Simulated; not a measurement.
# Effective band structure of Li3Sb

Aim: the bands of Li3Sb unfolded onto the small cell's zone, to see what the superstructure does to them. Spin–orbit coupling is left out of the bands unless a step names it.

Program: an electronic-structure code. Level of theory: DFT, r2SCAN, plane-wave PAW, default files, scalar-relativistic, in the first sound run; inputs show where later runs differ. Results are calculated unless marked as measured.

The database entry behind the starting cell is an old determination (1937), so it need not match the best structure at ambient conditions.

### Step 1. The starting structure

Symmetry: Fm-3m, No. 225, cubic system. Conventional cell: a = 6.573 Å, b = 6.573 Å, c = 6.573 Å, α = 90.00°, β = 90.00°, γ = 90.00°. Sb has 8 Li at 2.85 Å nearest. Li has 8 Li at 2.85 Å nearest. Li has 4 Li at 2.85 Å and 4 Sb at 2.85 Å nearest. Farther neighbours are not listed.

### Step 2. Unfolding onto the small cell

The supercell folds the bands of 4 small cells together. Projecting each state on the small cell's wave vectors undoes that and gives the initial-state part of what angle-resolved photoemission maps, without matrix elements.

Contents of input.yaml:

```yaml
crystal:
  lattice:
    - [0.0, 3.2865, 3.2865]
    - [3.2865, 0.0, 3.2865]
    - [3.2865, 3.2865, 0.0]
  atoms:
    - { symbol: Sb, position: [0.0, 0.0, 0.0] }
    - { symbol: Li, position: [0.5, 0.5, 0.5] }
    - { symbol: Li, position: [0.75, 0.75, 0.75] }
    - { symbol: Li, position: [0.25, 0.25, 0.25] }
kpoints:
  mp_grid: { grid: [10, 10, 10] }
  band_path:
    path:
      - [[0.0, 0.0, 0.0], [0.5, 0.0, 0.5], [0.625, 0.25, 0.625]]
      - [[0.375, 0.375, 0.75], [0.0, 0.0, 0.0], [0.5, 0.5, 0.5], [0.5, 0.25, 0.75], [0.5, 0.0, 0.5]]
    npoints: 8
scf:
  occupations: { method: fermi_dirac, width: 0.05 }
  n_extra_bands: 10
hamiltonian:
  xc: r2scan
  pseudopotentials: { kind: paw }
output:
  forces: true
  stress: true
  dos:
    projected: true
    de: 0.05
    e_range: [-30, 12]
    nscf_kmesh: { grid: [12, 12, 12] }
  fatbands: true
  eigenstates:
    kpoints:
      - [0.0, 0.0, 0.0]
      - [0.08333333, 0.0, 0.08333333]
      - [0.16666667, 0.0, 0.16666667]
      - [0.25, 0.0, 0.25]
      - [0.33333333, 0.0, 0.33333333]
      - [0.41666667, 0.0, 0.41666667]
      # [... 42 more points ...]
      - [-0.33333333, -0.33333333, 0.0]
      - [-0.41666667, -0.41666667, 0.0]
    e_range: [-9.0, 4.0]
    unfold: { supercell_matrix: [[2, 1, 1], [1, 2, 1], [1, 1, 2]] }
  write_density: true
  write_potential: true
  elf: true
  volumetric_format: npy
```

Run with:

```
$ dft run input.yaml --threads 4 --pin off --max-ram 10240MiB --backend cpu --events-out ev --progress --plain --runs-dir out
```

Numbers of over 12 decimals in the logs are rounded to 6 here.

What it wrote:

```text
scf.n_extra_bands = 10 over 12 filled bands (N_el = 24.0): the run solves 22 bands
Engine: dft, aarch64-unknown-linux-gnu
Pseudopotentials: kind: paw
Pseudopotential: Sb, paw, valence charge 15, recommended cutoff 500 eV (meta_gga), Sb.paw
Pseudopotential: Li, paw, valence charge 3, recommended cutoff 500 eV (meta_gga), Li.paw
Functional definition: r2SCAN
  parameter k0 = 0.174
  parameter k1 = 0.065
  parameter a1 = 4.9479
  exchange = r2scan_x(k0 = k0, k1 = k1, a1 = a1)
  correlation = r2scan_c
Crystal: 4 atoms, lattice volume = 70.996 Å³
Basis set: ecut = 500 eV, 1807 PW (Γ), exchange–correlation on 144×144×144 points (64 copies of the dense FFT grid, shifted against one another)
Bands: 22, of which v1, the nominal top of the filled ones, is band 12 counted from 1 (11 counted from 0)
Symmetry: 48 space group operations
Space group: Fm-3m (ITA 225), of the structure as read, at distance tolerance 4.1e-5 Å
k-points: 47 of 1000
Non-local potential: Sb, projectors of the file, l = 0: 2, l = 1: 2, l = 2: 2, l = 3: 2
Non-local potential: Li, projectors of the file, l = 0: 3, l = 1: 2, l = 2: 1
PAW form: soft (Blöchl's): semilocal exchange-correlation on the pseudo side does not see the compensation charge
PAW frozen core: Sb, regenerated for the run's functional (the file was generated under x = pbe(κ = 0.804, μ = 0.219515), c = pbe(β = 0.066725))
PAW one-centre angular grid: Sb, 590 points (default); XC on 160 Gauss nodes
PAW one-centre angular grid: Li, 302 points (default); XC on 327 of its mesh's 2665 points in the sphere
Initial density: superposition of atomic densities (neutral atoms: chi_scale 0, normalization atom), corrected by the library's trained network
Initial wavefunctions: pseudopotential atomic-orbital guess
Functional: x = r2scan, c = r2scan; τ floored in thin density (d = 2e-4 eV/Å³)
SCF iter   1: F=—  HF=-7117.384058 eV  |F-HF|=—  |Δ(HF+E_count)|=         —  Δρ=3.14e-3  dr2=2.24e-3  dr2_τ=3.58e-3  ethr=1.77e-3  ⟨swp⟩=6.0  Hψ=5035  notcnv=0  defer=12
preconditioner: auto → none  [insulator: Δε(μ)=0.944 eV  Ē_g=11.241 eV  σ=0.050 eV  W_gap=1.00  n_scr=14 (ndim 8)  ℏωp=12.5 eV  f_vac=0.000  D(μ)=0.00/eV (n_scr^D=0)  ε∞_Penn≈2.2]
SCF iter   2: F=—  HF=-7117.451632 eV  |F-HF|=—  |Δ(HF+E_count)|=   6.76e-2  Δρ=1.55e-3  dr2=1.21e-3  dr2_τ=2.75e-5  ethr=9.35e-6  ⟨swp⟩=2.8  Hψ=2356  notcnv=0  defer=165
SCF iter   3: F=—  HF=-7117.453028 eV  |F-HF|=—  |Δ(HF+E_count)|=   1.40e-3  Δρ=5.26e-4  dr2=8.64e-5  dr2_τ=8.97e-6  ethr=5.04e-6  ⟨swp⟩=2.4  Hψ=1488  notcnv=0  defer=165
SCF iter   4: F=—  HF=-7117.453109 eV  |F-HF|=—  |Δ(HF+E_count)|=   8.10e-5  Δρ=6.84e-5  dr2=4.71e-6  dr2_τ=6.04e-8  ethr=3.60e-7  ⟨swp⟩=2.0  Hψ=1057  notcnv=0  defer=165
SCF iter   5: F=—  HF=-7117.453112 eV  |F-HF|=—  |Δ(HF+E_count)|=   2.43e-6  Δρ=2.45e-5  dr2=5.15e-7  dr2_τ=1.48e-9  ethr=1.96e-8  ⟨swp⟩=2.0  Hψ=1055  notcnv=0  defer=165
SCF iter   6: F=-7117.453111 eV  HF=-7117.453111 eV  |F-HF|=3.46e-8  |Δ(HF+E_count)|=   2.42e-7  Δρ=5.61e-6  dr2=2.72e-8  dr2_τ=5.74e-10  ethr=4.17e-10  ⟨swp⟩=13.5  Hψ=6859  notcnv=0
SCF 1 converged in 6 iterations: F = -7117.453111 eV  dr2 = 2.72e-8
  greatest PAW one-centre occupation: 0.999 electrons in one spin orbital (limit 2), on the Li atom at site 3 (counted from 0), in its partial waves of l = 0
NSCF: frozen V_eff on 50 k-points
NSCF: frozen V_eff on 72 k-points
[...]
SCF converged after 6 iterations
Free energy (F): -7117.453111 eV
Harris-Foulkes:  -7117.453111 eV  (|F-HF|=3.46e-8)
Internal energy: -7117.453111 eV  (E = F + TS)
E sigma→0 (E₀):  -7117.453111 eV
Entropy (-TS):   -0.000000 eV (-0.000 meV/atom)
Fermi energy:    5.928356 eV
--- Per-component energies (eV) ---
  E_band       = -473.847333
  E_kinetic    = 273.564703
  E_local      = -2171.212243  (includes V_loc(G=0)·N_el)
  E_nonlocal   = 264.493731
  E_hartree    = 928.354678
  E_xc         = -159.371343
  E_vxc        = -148.292395  (∫ρ·V_xc dr)
  E_paw        = -4669.570447  (= ΣΔE_a)
  E_vpaw       = -558.664310  (= ΣTr[D̂ρ^β])
  E_aug_tail   = -0.000292  (compensation charges beyond the density's cutoff)
  E_vtau       = 9.553710  (kinetic-family band-sum trace: ∫τ·v_τ [+ j·A + Jᵃ·Aᵃ] dr)
  E_ewald      = -1584.217935
  E_core_change = 0.506037  (= ΣΔE_core)
  E_smearing   = -0.000000  (= −TS)
  E_closure    = 0.000000  (closes the sum)
  Σ components = -7117.453111   (vs F -7117.453111, Δ=0.00e0)
--- Forces (eV/Å), atoms counted from 1 ---
  atom   1  Sb    -0.00000000     0.00000000     0.00000000
  atom   2  Li     0.00000000     0.00000000     0.00000000
  atom   3  Li    -0.00000000    -0.00000000    -0.00000000
  atom   4  Li     0.00000000    -0.00000000     0.00000000
  max |Σ_I F_I| component: 9.25e-18 eV/Å
--- Stress (GPa, compression-positive) ---
       -0.430119      -0.000000       0.000000
        0.000000      -0.430119      -0.000000
        0.000000      -0.000000      -0.430119
  P = ⅓ Tr σ = -0.4301 GPa (-4.301 kbar)
--- Band table (eV; the first three rows and the last of 47) ---
  k-point 0: bands = [... 8 lower, -4.2841, 5.3375, 5.3375, 5.3375, 8.2584, 8.7560, 8.7560, 8.7560, ... 6 higher]
  k-point 1: bands = [... 8 lower, -4.2278, 4.6554, 5.2449, 5.2449, 8.4117, 8.9383, 8.9383, 9.3547, ... 6 higher]
  k-point 2: bands = [... 8 lower, -4.0695, 3.4849, 5.0442, 5.0442, 8.3656, 9.0008, 9.0008, 10.4333, ... 6 higher]
  k-point 46: bands = [... 8 lower, -3.2486, 2.2653, 2.6405, 2.8729, 8.1295, 9.8466, 10.1918, 11.6755, ... 6 higher]
```

It took 6.6 s on 4 threads of Arm Neoverse V2, shared host; peak memory 0.61 GiB; 24 s of CPU time.

Numbers from this step:

- free energy: -7117.4531 eV
- Fermi energy: 5.928 eV
- symmetry operations: 48
- pressure: -0.4301 GPa
- gap on the k-mesh: 1.101 eV
- zero of energy: valence-band maximum
- share of occupied states in no projected shell: 0.0141 of the occupied states in the window
- gap on the path: 1.096 eV
- least direct gap on the path: 2.921 eV
- valence top on path: 0.0043 eV

A(k,E), total over k along the path and E. Zero: valence-band maximum.

Values in eV⁻¹, 12 rows by 16 columns, each cell a mean:
```
0.07 0.01 0.16 0.05 0.30 0.14 0.04 0.04 0.10 0.14 0.18 0.23 0.90 0.11 0.17 0.07
0.01 0.08 0.19 0.01 0.04 0.26 0.08 0.00 0.01 0.01 0.03 0.04 0.06 0.02 0.04 0.16
0.01 0.05 0.04 0.06 0.04 0.07 0.01 0.01 0.01 0.01 0.07 0.12 0.04 0.06 0.10 0.08
0.07 0.01 0.03 0.38 0.32 0.03 0.01 0.05 0.07 0.06 0.46 1.00 0.60 0.41 0.65 0.03
0.06 0.02 0.13 0.09 0.30 0.21 0.03 0.04 0.02 0.03 0.14 0.12 0.24 0.05 0.38 0.22
0.03 0.11 0.20 0.01 0.08 0.65 0.22 0.07 0.03 0.01 0.19 0.04 0.02 0.03 0.06 0.69
0.00 0.24 0.22 0.00 0.05 0.08 0.42 0.07 0.03 0.11 0.18 0.02 0.02 0.01 0.01 0.08
0.00 0.06 0.02 0.00 0.01 0.02 0.04 0.01 0.00 0.31 0.01 0.01 0.02 0.00 0.01 0.02
0.00 0.01 0.01 0.00 0.00 0.01 0.01 0.00 0.00 0.02 0.01 0.00 0.00 0.00 0.00 0.01
0.00 0.00 0.00 0.00 0.00 0.00 0.00 0.00 0.00 0.00 0.00 0.00 0.00 0.00 0.00 0.00
0.00 0.00 0.00 0.00 0.00 0.00 0.00 0.00 0.00 0.00 0.00 0.00 0.00 0.00 0.00 0.00
0.00 0.00 0.00 0.00 0.00 0.00 0.00 0.00 0.00 0.00 0.00 0.00 0.00 0.00 0.00 0.00
```
Columns: k along the path (Å⁻¹) from 0 to 8.88 (not evenly spaced); rows upwards: E (eV) from -8.11 to 2.93.

The electronic bands at the labelled points (eV, zero at the valence-band maximum; v1 is the highest filled band, c1 the lowest empty one):

```csv
point,v4,v3,v2,v1,c1,c2,c3,c4
Γ,-9.62,0.00,0.00,0.00,2.92,3.42,3.42,3.42
halfway,-9.19,-1.91,-1.37,-1.37,2.34,3.42,5.42,5.42
X,-8.59,-3.42,-2.16,-2.16,1.10,3.42,7.77,7.77
halfway,-8.59,-3.35,-2.46,-2.06,1.42,3.75,7.02,7.35
U,-8.62,-3.13,-2.97,-1.77,1.93,4.84,5.81,6.54
jump to K,-8.62,-3.13,-2.97,-1.77,1.93,4.84,5.81,6.54
halfway,-9.16,-2.54,-1.65,-0.30,3.02,3.69,4.39,4.65
Γ,-9.62,0.00,0.00,0.00,2.92,3.42,3.42,3.42
halfway,-9.30,-2.41,-0.40,-0.40,2.99,3.45,3.45,5.45
L,-8.88,-3.90,-0.66,-0.66,2.68,2.68,2.87,6.57
halfway,-8.74,-3.60,-2.02,-1.43,3.03,3.15,5.21,6.69
W,-8.59,-2.89,-2.89,-2.49,3.44,3.77,5.55,5.55
halfway,-8.59,-3.28,-2.41,-2.34,1.83,4.02,5.95,7.63
X,-8.59,-3.42,-2.16,-2.16,1.10,3.42,7.77,7.77
```

Of the projections kept (Sb s, Sb p, Li s, not projected), the largest for each band there; the rest of the weight can lie on other orbitals:

```csv
point,v4,v3,v2,v1,c1,c2,c3,c4
Γ,Li s 0.55,Sb p 0.97,Sb p 0.97,Sb p 0.97,Sb s 0.53,not projected 1.00,not projected 1.00,not projected 1.00
X,Sb s 0.91,Sb p 0.65,Sb p 0.93,Sb p 0.93,Li s 0.88,Li s 0.97,not projected 0.93,not projected 0.93
U,Sb s 0.94,Sb p 0.70,Sb p 0.71,Sb p 0.92,Li s 0.80,Li s 0.47,not projected 0.93,not projected 0.57
K,Sb s 0.94,Sb p 0.70,Sb p 0.71,Sb p 0.92,Li s 0.80,Li s 0.47,not projected 0.93,not projected 0.57
Γ,Li s 0.55,Sb p 0.97,Sb p 0.97,Sb p 0.97,Sb s 0.53,not projected 1.00,not projected 1.00,not projected 1.00
L,Sb s 0.76,Sb p 0.57,Sb p 0.96,Sb p 0.96,not projected 1.00,not projected 1.00,Li s 0.73,Li s 0.84
```

The electronic bands as a text plot (rows in eV, shown from -8.0 to 5.8 only):

```
    5.5 |+    ++            ++     ++++++   +         +  ++
    4.9 | +  +            ++  +++        +++               ++
    4.3 |  ++            +  ++  +++++    ++          +     +
    3.8 | +++         +++     ++++++++  ++++        +   +++  +++
    3.2 |+++++++++++++          +++++++++++++++   ++ +++++++    +
    2.6 |     ++            ++++               ++++++       +
    2.0 |       ++       +++                                 +
    1.5 |         +   +++                                     ++
    0.9 |          +++                                          +
    0.3 |
   -0.3 |****                   ***************
   -0.8 |  ***              ****   **    **    ******
   -1.4 |    ***           *    *****               ***
   -2.0 |     *************   ** **        *          ***      **
   -2.5 |       **     **   **  *           *          ********
   -3.1 |         *** **********             **         ********
   -3.7 |            *                         *********        *
   -4.3 |
   -4.8 |
   -5.4 |
   -6.0 |
   -6.6 |
   -7.1 |
   -7.7 |
         Γ           X  U|K            Γ         L        W     X
```

Peaks of A(k,E) at the labelled points: for each region the eleven nearest the zero at most, each over 6 % of that point's highest, and the highest may be left out; weight and spread sum the levels within three half widths or 0.3 eV, so near peaks share levels. Peaks of the spectral function:

```csv
point,weight on,E (eV),A (1/eV),weight near the peak,rms spread of levels (eV)
Γ,total,-0.01,0.206,0.097,0
Γ,total,2.93,0.594,0.279,0
H,total,-0.01,1.162,0.549,0
H,total,2.93,0.247,0.114,0
N,total,-2.17,1.966,0.927,0
N,total,1.09,0.603,0.281,0
P,total,-0.01,2.496,1.177,0
P,total,2.93,0.919,0.304,0
```

Edge weights, by row:

```csv
state (among the solved points),E (eV),k1,k2,k3,weight
valence top,0.005,0.75,0.75,0.8125,0.373
valence top,0.005,0.25,0.25,0.3125,0.373
valence top,0.005,0.5,0.5,0.5625,0.222
valence top,0.005,0,0,0.0625,0.033
conduction bottom,1.101,0,0,0.5,0.281
conduction bottom,1.101,0.5,0.5,0,0.281
conduction bottom,1.101,0.25,0.25,0.75,0.219
conduction bottom,1.101,0.75,0.75,0.25,0.219
```

The DOS has structure finer than the step of the table below, so its rows give means over 1 eV, whole bins alone (the curve runs from -29.4 to 9.52 eV). Peaks (eV: height): total -28.5: 100; Sb 5p -3.3: 2.39, -2.1: 2.07; Sb 5s -8.7: 3.74; Li 2s -8.9: 0.787, -3.3: 1.08, 2.7: 1.01, 3.6: 1.06; Li 2p* 3.6: 1.68, 6.2: 1.46, 7.3: 1.75, 8.9: 1.69.

* holds the states left over by the projection beside any projected weight of its own. Table of DOS by E, zero at the valence-band maximum; means over each step; values in states/eV/cell:

```csv
E (eV),total,Sb 5p,Sb 5s,Li 2s,Li 2p*,Sb 4d
-28,5.94,5.9e-5,1.6e-5,0.00214,0,5.94
-27,0,0,0,0,0,0
-26,0,0,0,0,0,0
-25,0,0,0,0,0,0
-24,0,0,0,0,0,0
-23,0,0,0,0,0,0
-22,0,0,0,0,0,0
-21,0,0,0,0,0,0
-20,0,0,0,0,0,0
-19,0,0,0,0,0,0
-18,0,0,0,0,0,0
-17,0,0,0,0,0,0
-16,0,0,0,0,0,0
-15,0,0,0,0,0,0
-14,0,0,0,0,0,0
-13,0,0,0,0,0,0
-12,0,0,0,0,0,0
-11,0,0,0,0,0,0
-10,0.0349,1.1e-5,0.0166,0.0182,1.8e-5,0
-9,1.95,0.00161,1.48,0.448,0.0119,1.8e-4
-8,0.0188,7.6e-6,0.0176,0.00102,2.2e-4,0
-7,0,0,0,0,0,0
-6,0,0,0,0,0,0
-5,0,0,0,0,0,0
-4,0.285,0.173,0.00343,0.106,0.00201,0
-3,1.78,1.23,0.0569,0.468,0.0302,3.4e-4
-2,2.03,1.68,0.0337,0.213,0.0997,2.9e-4
-1,1.61,1.44,0.0158,0.0604,0.0979,0
0,0.294,0.276,0.00214,0.00346,0.0118,0
1,0.0542,0.00180,0.00384,0.0442,0.00424,0
2,0.636,0.0359,0.0329,0.417,0.149,3.3e-4
3,1.95,0.0781,0.134,0.712,1.03,5.6e-4
4,2.12,0.143,0.0568,0.772,1.15,5.6e-4
5,1.70,0.149,0.0418,0.462,1.04,4.0e-4
6,1.79,0.170,0.0290,0.432,1.16,3.3e-4
7,1.87,0.158,0.0193,0.402,1.29,2.4e-4
8,1.72,0.116,0.0130,0.291,1.30,1.9e-4
9,1.68,0.0789,0.00968,0.236,1.36,1.3e-4
```

Simulated valence spectra by photon energy, shown to 13 eV, since a deeper line would dwarf them at some energies; the 100 % can be that line's tail at the edge; this run's widths, added to any smearing of the DOS itself: Gaussian 0.35 eV, Lorentzian 0.1 eV plus 0.08 an eV of depth. Table of intensity by binding energy, zero at the valence-band maximum; values in % of the maximum within 13 eV:

```csv
binding energy (eV),21.2 eV,60 eV,100 eV,1486.7 eV,5414.7 eV
-1.0,1.62,18.1,4.20,3.80,2.09
-0.5,2.86,19.4,5.10,5.12,3.16
0.0,15.4,27.1,12.7,17.7,13.8
0.5,53.9,49.8,36.0,56.2,46.3
1.0,83.9,69.0,55.1,85.7,71.2
1.5,95.5,79.3,64.5,96.3,80.2
2.0,98.7,85.6,69.5,98.4,82.2
2.5,75.2,76.2,58.4,74.5,62.3
3.0,70.3,79.1,59.7,67.7,56.7
3.5,57.3,71.8,50.6,53.1,43.8
4.0,15.3,37.8,17.2,16.7,12.7
4.5,4.75,30.0,9.09,8.14,5.42
5.0,2.53,29.4,7.80,6.57,4.10
5.5,1.68,30.1,7.73,6.29,3.92
6.0,1.28,31.4,8.25,6.60,4.30
6.5,1.10,33.3,9.38,7.48,5.32
7.0,1.09,36.0,11.6,9.35,7.49
7.5,1.34,40.6,16.7,13.7,12.7
8.0,2.32,51.7,31.6,26.9,28.6
8.5,5.70,83.4,78.0,67.6,78.3
9.0,8.61,96.6,92.7,77.7,90.4
9.5,5.37,70.0,48.9,38.9,42.6
10.0,2.20,54.4,23.8,18.6,17.6
10.5,1.07,50.8,15.7,12.0,9.32
11.0,0.651,51.1,12.9,9.72,6.19
11.5,-,52.9,11.9,8.79,4.73
12.0,-,55.4,11.5,8.46,3.96
12.5,-,58.5,11.6,8.43,3.53
```

Maxima picked by a test of local sharpness, so broad peaks and shoulders can be missing; peaks within 0.45 eV of a curve's cut are left out. Valence peaks, by row:

```csv
photon energy (eV),binding energy (eV),height (% of the maximum within 13 eV),main shell,its share (%)
21.2,8.956,8.679,Li 2s,87.61
21.2,3.206,77.31,Sb 5p,83.03
21.2,1.856,100,Sb 5p,94.17
60,28.46,10246,Sb 4d,100
60,8.856,100,Sb 5s,47.07
60,3.206,86.64,Sb 5p,40.12
60,2.006,85.76,Sb 5p,58.32
100,28.46,1789,Sb 4d,99.99
100,8.806,100,Sb 5s,81.98
100,3.206,65.99,Sb 5p,55.87
100,1.956,69.78,Sb 5p,76.83
1487,28.46,1262,Sb 4d,100
1487,8.806,85.51,Sb 5s,93.71
1487,3.206,72.36,Sb 5p,88.7
1487,1.856,100,Sb 5p,94.17
5415,28.46,340.3,Sb 4d,99.98
5415,8.806,100,Sb 5s,98.38
5415,3.206,60.5,Sb 5p,89.12
5415,1.856,83.46,Sb 5p,94.78
```

Valence density in the ac plane of the conventional cell at fractional y = 0.000, with atoms of Sb and Li within 0.2 Å of it. It is the smooth field of the valence electrons, not physical close to the nuclei.

Ten steps, logarithmic in the rise over the least value, from '_' (0 e/Å³) to '@' (18 e/Å³), each cell a mean:
```
@@##--::..____..**##--______..::++%%
**==::..________..::________..::--++
--::....______________________..::::
......__________________________....
________________....________________
____________....::::....____________
__________....::--==--::..__________
==::______..::==####++--..________--
##==______..--**@@@@##==::..____::##
##--______..::++%%@@##--::..____..**
::________..::--++**==::..________..
____________..::::--::....__________
______________..........____________
..________________________________..
::....________________________....::
==--::..____________________....::--
##++--..________--==::______..::==##
@@##==::..____::####==______..--**@@
```
Columns run along a (6.6 Å), rows up along c (6.6 Å), edges of the conventional cell, whose origin can differ from the input's. Atoms in or near the plane, at fractional coordinates: Sb at (0.00, 0.00), Sb at (0.50, 0.50), Li at (0.50, 0.00), Li at (0.00, 0.50).

(Part 1 of 2 ends here.)

[Logs are printed without paths, hosts, clocks, repeated set-up lines and the standing remarks that a program may print on its own settings, such as how far it seeks lower states.]

[Hosts, paths, dates, database ids (printed as entryN), source tags and the programs' standing remarks are cut or masked in the printed files.]

[Maps of the electrostatic potential energy from the program leave out the sawtooth potential of an applied field or a dipole correction, so their vacuum need not be flat; work functions include it.]
